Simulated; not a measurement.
# Starting-point dependence of the GW gap of AlH3 (R-3c), part 2 of 2

How much of the starting functional survives in the G0W0 gap of AlH3 (R-3c)?

G0W0 on several functionals, plane waves, PAW. Known limits of the many-body steps: not at the basis limit.

So far. Step 2 (G0W0 on r2SCAN): The gap on the mesh goes from 2.97 eV to 4.85 eV, a correction of +1.88 eV. Between the two edge states, bare exchange in place of the xc potential would open the gap by 7.24 eV, and correlation takes back 5.37 eV.

In doubt: masses and optical values from hybrid runs of this build are listed as unsure (steps 3, 4), which bears on the screening that GW takes from such a start.

### 3. G0W0 on HSE06

The same correction from a different start measures what one shot leaves open.

This step: G0W0 on HSE06, plane waves, PAW.

File input.yaml:

```yaml
crystal:
  lattice:
    - [2.22465, 1.2844022764, 3.9345666667]
    - [-2.22465, 1.2844022764, 3.9345666667]
    - [0.0, -2.5688045527, 3.9345666667]
  atoms:
    - { symbol: Al, position: [0.0, 0.0, 0.0] }
    - { symbol: Al, position: [0.5, 0.5, 0.5] }
    - { symbol: H, position: [0.878, 0.622, 0.25] }
    - { symbol: H, position: [0.25, 0.878, 0.622] }
    - { symbol: H, position: [0.622, 0.25, 0.878] }
    - { symbol: H, position: [0.122, 0.378, 0.75] }
    - { symbol: H, position: [0.75, 0.122, 0.378] }
    - { symbol: H, position: [0.378, 0.75, 0.122] }
kpoints:
  mp_grid: { grid: [4, 4, 4] }
hamiltonian:
  xc: hse06
scf:
  occupations: { method: fixed }
gw:
  n_empty_bands: 605
  ecut_chi: 250.0
  qp_bands: [v2, c2]
  qp_kpoints: band_edges
  screening: { model: contour_deformation }
```

Launch:

```bash
$ dft run input.yaml --threads 3 --pin off --max-ram 64512MiB --backend cuda --events-out ev --progress --plain --runs-dir out --devices 1 --max-vram 24GiB  # rebuilt from the run's record
```

Numbers of over 12 decimals in the logs are rounded to 6 here.

What it wrote:

```text
GPUs: using 1 of 1 available (devices: 1).
[...]
davidson cushion auto → on  (no smearing: the cushion is to keep the highest requested band from converging to the state above it; pin scf.eigensolver.cushion to override)
[...]
GPU FFT provider: cuFFT
GPU libraries: cuBLAS 13.8.2, cuFFT 12.4.0, cuSOLVER 12.3.4
Crystal: 8 atoms, lattice volume = 67.454 Å³
Basis set: ecut = 420 eV, 1309 PW (Γ)
Bands: 14, of which v1, the nominal top of the filled ones, is band 6 counted from 1 (5 counted from 0)
Symmetry: 12 space group operations
[...]
k-points: 13 of 64
[...]
GPU buffer pool allocated for 32768 grid points (all kernels)
[...]
SCF iter   1: F=—  HF=-1170.252306 eV  |F-HF|=—  |Δ(HF+E_count)|=         —  Δρ=7.96e-4  dr2=3.19e-4  ethr=1.77e-3  ⟨swp⟩=2.0  Hψ=1476  notcnv=0
[...]
SCF iter   2: F=-1170.253041 eV  HF=-1170.252840 eV  |F-HF|=2.00e-4  |Δ(HF+E_count)|=   5.35e-4  Δρ=3.69e-4  dr2=5.04e-5  ethr=2.66e-6  ⟨swp⟩=3.8  Hψ=518  notcnv=0
SCF 1 stopped early in 2 iterations: F = -1170.253041 eV  dr2 = 5.04e-5
[...]
GPU FFT provider: cuFFT
GPU libraries: cuBLAS 13.8.2, cuFFT 12.4.0, cuSOLVER 12.3.4
[...]
GPU buffer pool allocated for 32768 grid points (all kernels)
[...]
Frozen-core exchange: fock
[...]
Internal energy: -1171.401717 eV  (E = F + TS)
E sigma→0 (E₀):  -1171.401717 eV
Fermi energy:    0.346311 eV
[...]
--- Band table (eV; the first three rows and the last of 13) ---
  k-point 0: bands = [... 2 lower, -1.5946, -1.5946, 0.2535, 0.2535, 3.7600, 7.4787, 7.5859, 7.5859, ... 2 higher]
  k-point 1: bands = [... 2 lower, -2.0024, -1.6749, -0.4469, -0.1915, 4.8199, 6.6520, 7.5296, 8.0555, ... 2 higher]
  k-point 2: bands = [... 2 lower, -1.5137, -1.5137, -1.1172, -1.1172, 5.5023, 5.5023, 9.2978, 9.2978, ... 2 higher]
  k-point 12: bands = [... 2 lower, -1.0129, -1.0129, -1.0129, -1.0129, 6.4549, 6.4549, 10.0926, 10.0926, ... 2 higher]
  guard bands above this table: 2 of the run's 14 bands. The solve was not asked for them (output.publish_guard_bands: true or output.eigenvalues: true publishes all)
[...]
0     5      0.2535   -15.7842     1.8003   -12.8909  0.8022    -0.8507    -0.8394  root
     0     6      0.2535   -15.7842     1.8003   -12.8909  0.8022    -0.8507    -0.8394  root
     0     7      3.7600    -7.8731    -3.4776   -11.9343  0.8288     4.3458     4.3436  root
     0     8      7.4787    -3.5288    -3.8870    -7.6921  0.8349     7.7557     7.7550  root
     1     5     -0.4469   -15.8672     1.9452   -12.8639  0.7976    -1.5165    -1.5050  root
     1     6     -0.1915   -15.9306     1.8818   -12.9833  0.7995    -1.2682    -1.2570  root
     1     7      4.8199    -7.1999    -3.5997   -11.3085  0.8277     5.3305     5.3287  root
     1     8      6.6520    -5.5055    -3.8364    -9.7585  0.8279     7.0701     7.0687  root
[...]
12     5     -1.0129   -16.1877     2.0896   -13.0639  0.7932    -2.0588    -2.0471  root
    12     6     -1.0129   -16.1877     2.0896   -13.0639  0.7932    -2.0588    -2.0471  root
    12     7      6.4549    -5.7546    -3.8412   -10.0324  0.8287     6.8930     6.8914  root
    12     8      6.4549    -5.7546    -3.8412   -10.0324  0.8287     6.8930     6.8914  root
[key lines of the parts left out:]
Free energy (F): -1171.401717 eV
```

The job ended after 50 s (1 × NVIDIA H100 80GB HBM3 (shared by 3 runs) with 3 threads of AMD EPYC 7R13 (Zen 3), shared host; peak memory 2.1 GiB).

This step gave:

```
bands summed                                 : 611
RPA ε∞ on this mesh (eigenvalues)            : 3.444, 3.444, 3.574
plane waves in the screening matrix          : 587
q-points in the mesh                         : 64
G0W0 gap on the mesh                         : 5.062 eV
k of the valence top                         : 0, -0.5, -0.5
k of the conduction bottom                   : 0, 0, 0
starting gap on the mesh                     : 3.414 eV
Z at the valence top                         : 0.8049
Z at the conduction bottom                   : 0.8288
least direct G0W0 gap on the computed points : 5.183 eV
```

Against the run with 4×4×4 mesh, 605 empty bands, screening to 250 eV on r2SCAN, the gap moves by +0.21 eV, while the start moved by +0.45 eV.

### 4. G0W0 on PBE0

This step: G0W0 on PBE0, plane waves, PAW.

Edit input.yaml of step 3 so:

```diff
@@ -17,3 +17,3 @@
 hamiltonian:
-  xc: hse06
+  xc: pbe0
 scf:
```

What it wrote:

```text
GPUs: using 1 of 1 available (devices: 1).
[...]
GPU FFT provider: cuFFT
GPU libraries: cuBLAS 13.8.2, cuFFT 12.4.0, cuSOLVER 12.3.4
Crystal: 8 atoms, lattice volume = 67.454 Å³
Basis set: ecut = 420 eV, 1309 PW (Γ)
Bands: 14, of which v1, the nominal top of the filled ones, is band 6 counted from 1 (5 counted from 0)
Symmetry: 12 space group operations
[...]
k-points: 13 of 64
[...]
1     7      5.1742    -7.1806    -3.5000   -10.9397  0.8379     5.4338     5.4333  root
     1     8      7.0052    -5.4929    -3.7221    -9.3935  0.8381     7.1839     7.1836  root
[...]
12     5     -1.4078   -16.1914     1.9490   -13.4581  0.8061    -2.1977    -2.1921  root
    12     6     -1.4078   -16.1914     1.9490   -13.4581  0.8061    -2.1977    -2.1921  root
    12     7      6.8056    -5.7355    -3.7264    -9.6611  0.8389     7.0051     7.0047  root
    12     8      6.8056    -5.7355    -3.7264    -9.6611  0.8389     7.0051     7.0047  root
[key lines of the parts left out:]
Free energy (F): -1171.776181 eV
Fermi energy:    -0.036252 eV
```

It took 36 s on 1 × NVIDIA H100 80GB HBM3 (shared by 3 runs) with 3 threads; peak memory 2.1 GiB.

Numbers from this step:

```
bands summed                                 : 611
RPA ε∞ on this mesh (eigenvalues)            : 3.246, 3.246, 3.357
plane waves in the screening matrix          : 587
G0W0 gap on the mesh                         : 5.287 eV
k of the valence top                         : 0, -0.5, -0.5
k of the conduction bottom                   : 0, 0, 0
starting gap on the mesh                     : 4.144 eV
least direct G0W0 gap on the computed points : 5.413 eV
```

Against the run with 4×4×4 mesh, 605 empty bands, screening to 250 eV on HSE06, the gap moves by +0.22 eV, while the start moved by +0.73 eV.

### 5. Side by side

All on the 4×4×4 mesh with 605 empty bands and screening to 250 eV. Times are wall times on 1 × NVIDIA H100 80GB HBM3 (shared by 3 runs) with 3 threads of AMD EPYC 7R13 (Zen 3), shared host, good to a factor of about two.

| start | starting gap (eV) | shift (eV) | G0W0 gap (eV) | RPA ε∞ (harmonic mean) | Z (valence, conduction) | time |
| --- | --- | --- | --- | --- | --- | --- |
| r2SCAN | 2.97 | +1.88 | 4.85 | 3.70 | 0.79, 0.82 | 17 s |
| HSE06 | 3.41 | +1.65 | 5.06 | 3.49 | 0.80, 0.83 | 50 s |
| PBE0 | 4.14 | +1.14 | 5.29 | 3.28 | 0.82, 0.84 | 36 s |

How the two edges are built up, in eV (the quasiparticle level is the starting level plus Σx plus Σc less Vxc):

| run | edge | start | Σx | Σc | Vxc | Z | QP |
| --- | --- | --- | --- | --- | --- | --- | --- |
| r2SCAN | valence top | 0.75 | -15.28 | 1.85 | -12.14 | 0.79 | -0.54 |
| r2SCAN | conduction bottom | 3.73 | -7.82 | -3.52 | -11.92 | 0.82 | 4.31 |
| HSE06 | valence top | 0.35 | -15.23 | 1.69 | -12.48 | 0.80 | -0.72 |
| HSE06 | conduction bottom | 3.76 | -7.87 | -3.48 | -11.93 | 0.83 | 4.34 |
| PBE0 | valence top | -0.04 | -15.25 | 1.57 | -12.88 | 0.82 | -0.84 |
| PBE0 | conduction bottom | 4.11 | -7.86 | -3.38 | -11.58 | 0.84 | 4.44 |

For a hybrid start, Vxc holds its share of exact exchange.

### 6. Summary of results

```json
{
  "G0W0@r2SCAN": "4.85 eV (start 2.97 eV)",
  "G0W0@HSE06": "5.06 eV (start 3.41 eV)",
  "G0W0@PBE0": "5.29 eV (start 4.14 eV)",
  "known limits": "not at the basis limit"
}
```

**Reading.** The starting gaps span 1.18 eV and the G0W0 gaps 0.44 eV. Between r2SCAN and PBE0, 0.44 eV of the 1.18 eV survives, 37 %. PBE0 screens less than r2SCAN (ε∞ 3.28 against 3.70). Of the 0.44 eV by which its G0W0 gap is higher, the correlation part gives +0.41 eV, and exchange with the one-particle terms, which follow the orbitals, +0.03 eV. The smallest correction, +1.14 eV, is on PBE0, the start nearest to reproducing itself. Bands and cutoff are finite, so the gap is not at the basis limit. The miss can reach some tenths of an eV and take either sign; the mesh is an error of its own.

[Paths, hosts, dates, memory and timing lines, banners, echoed tables and standing remarks are left out of the program output.]

[Logs are printed without paths, hosts, clocks, repeated set-up lines and the standing remarks that a program may print on its own settings, such as how far it seeks lower states.]

[Runs of the session that timed out or met a known fault of the program may be left out.]

[Cells called generated may have been cut or substituted from an entry of the Crystallography Open Database or the Materials Project.]

[Hosts, paths, dates, database ids (printed as entryN), source tags and the programs' standing remarks are cut or masked in the printed files.]
